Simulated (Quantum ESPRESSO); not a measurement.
# Moments of BaVO3 from a parallel start, part 2 of 2

Does BaVO3 keep a moment from a parallel start?

Quantum ESPRESSO 7.5; LDA with U = 3.2 eV on V d (ortho-atomic projectors); plane waves with GBRV 1.5 LDA potentials, no spin-orbit coupling.

So far, absolute magnetization (μB): step 2 (run 1, typed as ferro +) 1.60.

**4. An input with a fault**

As a test, an input with a fault in it is run.

The input, pw.in:

```
&CONTROL
  calculation = 'scf'
  prefix = 'pwscf'
  outdir = './tmp'
  pseudo_dir = './pseudo'
  disk_io = 'nowf'
/
&SYSTEM
  ibrav = 0
  nat = 5
  ntyp = 3
  input_dft = 'pbe96x'
  ecutwfc = 40
  ecutrho = 280
  nbnd = 31
  occupations = 'smearing'
  smearing = 'fd'
  degauss = 0.00367493
  nspin = 2
  starting_magnetization(1) = 0
  starting_magnetization(2) = 0.1538
  starting_magnetization(3) = 0
/
&ELECTRONS
  conv_thr = 1d-08
  electron_maxstep = 50
  mixing_beta = 0.3
/
ATOMIC_SPECIES
Ba    137.3270 ba_lda_v1.uspp.F.UPF
V      50.9415 v_lda_v1.4.uspp.F.UPF
O      15.9990 o_lda_v1.2.uspp.F.UPF
CELL_PARAMETERS angstrom
   3.9824850000    0.0000000000    0.0000000000
   0.0000000000    3.9824850000    0.0000000000
   0.0000000000    0.0000000000    3.9824850000
ATOMIC_POSITIONS crystal
Ba      0.0000000000    0.0000000000    0.0000000000
V       0.5000000000    0.5000000000    0.5000000000
O       0.5000000000    0.0000000000    0.5000000000
O       0.0000000000    0.5000000000    0.5000000000
O       0.5000000000    0.5000000000    0.0000000000
K_POINTS automatic
6 6 6 0 0 0
HUBBARD {ortho-atomic}
U V-3d 3.2000
```

Started as:

```sh
OMP_NUM_THREADS=1 mpirun -n 2 pw.x -nk 2 -in pw.in > pw.out
```

The program printed:

```text
[banner, memory and clock lines left out]
Program PWSCF v.7.5 starts

     IMPORTANT: XC functional enforced from input :
     Exchange-correlation= PBE96X
                           (   0   0   3   4   0   0   0)
     Any further DFT definition will be discarded
     Please, verify this is what you really want

     Message from routine setup:
     using ibrav=0 with symmetry is DISCOURAGED, use correct ibrav instead

     bravais-lattice index     =            0
     lattice parameter (alat)  =       7.5258  a.u.
     unit-cell volume          =     426.2448 (a.u.)^3
     number of atoms/cell      =            5
     number of atomic types    =            3
     number of electrons       =        41.00
     number of Kohn-Sham states=           31
     kinetic-energy cutoff     =      40.0000  Ry
     charge density cutoff     =     280.0000  Ry
     scf convergence threshold =      1.0E-08
     mixing beta               =       0.3000
     number of iterations used =            8  plain     mixing
     Exchange-correlation= PBE96X
                           (   0   0   3   4   0   0   0)
     Hubbard projectors: ortho-atomic
     Hubbard parameters of DFT+U (Dudarev formulation) in eV:
     U(V-3d) =  3.2000

     Internal variables: lda_plus_u =T, lda_plus_u_kind = 0

     Internal variables: orbital_resolved =F, hub_pot_fix =F, apply_U = F

     [... lines left out ...]
     PseudoPot. # 1 for Ba read from file:
     ba_lda_v1.uspp.F.UPF
     Pseudo is Ultrasoft + core correction, Zval = 10.0

     PseudoPot. # 2 for V  read from file:
     v_lda_v1.4.uspp.F.UPF
     Pseudo is Ultrasoft + core correction, Zval = 13.0

     PseudoPot. # 3 for O  read from file:
     o_lda_v1.2.uspp.F.UPF
     Pseudo is Ultrasoft + core correction, Zval =  6.0

     atomic species   valence    mass     pseudopotential
     Ba               10.00   137.32700     Ba( 1.00)
     V                13.00    50.94150     V ( 1.00)
     O                 6.00    15.99900     O ( 1.00)

     Starting magnetic structure
     atomic species   magnetization
     Ba              0.000
     V               0.154
     O               0.000

     48 Sym. Ops., with inversion, found

   Cartesian axes

     site n.     atom                  positions (alat units)
         1        Ba     tau(   1) = (   0.0000000   0.0000000   0.0000000  )
         2        V      tau(   2) = (   0.5000000   0.5000000   0.5000000  )
         3        O      tau(   3) = (   0.5000000   0.0000000   0.5000000  )
         4        O      tau(   4) = (   0.0000000   0.5000000   0.5000000  )
         5        O      tau(   5) = (   0.5000000   0.5000000   0.0000000  )

     number of k points=    20  Fermi-Dirac smearing, width (Ry)=  0.0037

     Dense  grid:    33641 G-vectors     FFT dimensions: (  45,  45,  45)

     Smooth grid:    14531 G-vectors     FFT dimensions: (  32,  32,  32)

     Check: negative core charge=   -0.000003
     Generating pointlists ...
     new r_m :   0.2917 (alat units)  2.1951 (a.u.) for type    1
     new r_m :   0.2063 (alat units)  1.5522 (a.u.) for type    2
     new r_m :   0.2063 (alat units)  1.5522 (a.u.) for type    3

     Initial potential from superposition of free atoms

     starting charge      40.9863, renormalised to      41.0000

     negative rho (up, down):  4.842E-02 4.854E-02

     STARTING HUBBARD OCCUPATIONS:

     =================== HUBBARD OCCUPATIONS ===================
     ------------------------ ATOM    2 ------------------------
     Tr[ns(  2)] (up, down, total) =   3.00000  0.00000  3.00000
     Atomic magnetic moment for atom   2 =   3.00000
     [... lines left out ...]
     Number of occupied Hubbard levels =    3.0000

     Atomic wfc used for Hubbard projectors are orthogonalized

     Starting wfcs are   35 randomized atomic wfcs

     Self-consistent Calculation

     iteration #  1     ecut=    40.00 Ry     beta= 0.30
     Davidson diagonalization with overlap
     ethr =  1.00E-02,  avg # of iterations =  5.6

     =================== HUBBARD OCCUPATIONS ===================
     ------------------------ ATOM    2 ------------------------
     Tr[ns(  2)] (up, down, total) =   0.76727  0.59122  1.35849
     Atomic magnetic moment for atom   2 =   0.17605
     [... lines left out ...]
     Number of occupied Hubbard levels =    1.3585

     negative rho (up, down):  4.172E-02 4.194E-02

     total energy              =    -245.75624514 Ry
     estimated scf accuracy    <       4.94388754 Ry

     total magnetization       =     0.15 Bohr mag/cell
     absolute magnetization    =     0.33 Bohr mag/cell

     [... further iterations left out ...]

     iteration # 14     ecut=    40.00 Ry     beta= 0.30
     Davidson diagonalization with overlap
     ethr =  2.94E-10,  avg # of iterations =  1.0

     negative rho (up, down):  3.567E-02 3.567E-02

     Magnetic moment per site  (integrated on atomic sphere of radius R)
     atom   1 (R=0.292)  charge=  6.4745  magn=  0.0000
     atom   2 (R=0.206)  charge=  9.1108  magn=  0.0000
     atom   3 (R=0.206)  charge=  4.9917  magn=  0.0000
     atom   4 (R=0.206)  charge=  4.9917  magn=  0.0000
     atom   5 (R=0.206)  charge=  4.9917  magn=  0.0000

     End of self-consistent calculation

     =================== HUBBARD OCCUPATIONS ===================
     ------------------------ ATOM    2 ------------------------
     Tr[ns(  2)] (up, down, total) =   1.47588  1.47585  2.95174
     Atomic magnetic moment for atom   2 =   0.00003
     [... lines left out ...]
     Number of occupied Hubbard levels =    2.9517

     [... lines left out ...]
     the Fermi energy is    27.1752 ev

!    total energy              =    -246.18656845 Ry
     estimated scf accuracy    <          8.8E-09 Ry
     smearing contrib. (-TS)   =      -0.00110405 Ry
     internal energy E=F+TS    =    -246.18546440 Ry

     The total energy is F=E-TS. E is the sum of the following terms:
     one-electron contribution =     -83.44275844 Ry
     hartree contribution      =      58.06571171 Ry
     xc contribution           =      -0.66488388 Ry
     ewald contribution        =    -220.38745549 Ry
     Hubbard energy            =       0.24392171 Ry

     total magnetization       =     0.00 Bohr mag/cell
     absolute magnetization    =     0.00 Bohr mag/cell

     convergence has been achieved in  14 iterations
```

The job ended after 30 s (2 MPI ranks of Arm Neoverse V1, shared host; peak memory 0.42 GiB; 60 s of CPU time).

Convergence was reached, yet the input spoils the result.

The fault in the input: a mistyped functional, which the program reads as gradient terms without local exchange and correlation.

Side by side:

```
                   quantity  this run  same start on sound input  difference
        largest moment (μB)         0                    0.99740      -0.997
         magnetization (μB)         0                          1          -1
absolute magnetization (μB)         0                      1.599       -1.60
```

One result that differs is the largest moment, 0 μB against 0.997 μB.

**5. Ranking**

An order is kept where moments of 0.15 μB or more survive with the typed signs; meshes match where a doubled cell samples the same k points as the first cell.

Orders:

```
               start    final state  typed order kept  energy over the lowest (meV a seeded atom)  largest site moment (μB)  net moment (μB a cell of the first run)  mesh matched  CPU time (s)
             ferro +  ferromagnetic               yes                                           0                    0.9974                                        1           yes         53.37
no spin polarisation   non-magnetic                 -                                         248                         0                                        0           yes         27.78
```

**6. Occupations of the corrected shells in the lowest state**

Occupations of the Hubbard shells:

```
block  type  shell  spin  electrons             occupation numbers
    2     V     3d    up      2.286  0.315 0.315 0.552 0.552 0.552
    2     V     3d  down      0.962  0.140 0.140 0.140 0.271 0.271
```

**7. Outcome**

| Item | Value |
| --- | --- |
| state found | ferromagnetic (from ferro +) |
| largest site moment | 0.997 μB |
| state without moments (under the same U) | 248 meV a seeded atom higher |

Under a U the spinless run pays the Hubbard penalty of a partly filled shell, so its energy overstates what forming the moments gains. No opposed start was run, so this says nothing of the order that the crystal takes. The smearing term is large for its width, so states at the Fermi level are partly filled: at this level the cell is a metal or has a gap of a few widths at most. Degenerate orbitals of a corrected shell are partly filled. Whether a state of lower symmetry lies under this one was not tested; under a U it often does.

[Logs and program files are shortened in this print: banners, set-up blocks, solver, clock and traceback lines can be left out without a mark of their own.]

[Logs are printed without paths, hosts, clocks, repeated set-up lines and the standing remarks that a program may print on its own settings, such as how far it seeks lower states.]

[Hosts, paths, dates, database ids (printed as entryN), source tags and the programs' standing remarks are cut or masked in the printed files.]

[Where a cell is said to come from a database of computed structures, the database is the Materials Project.]
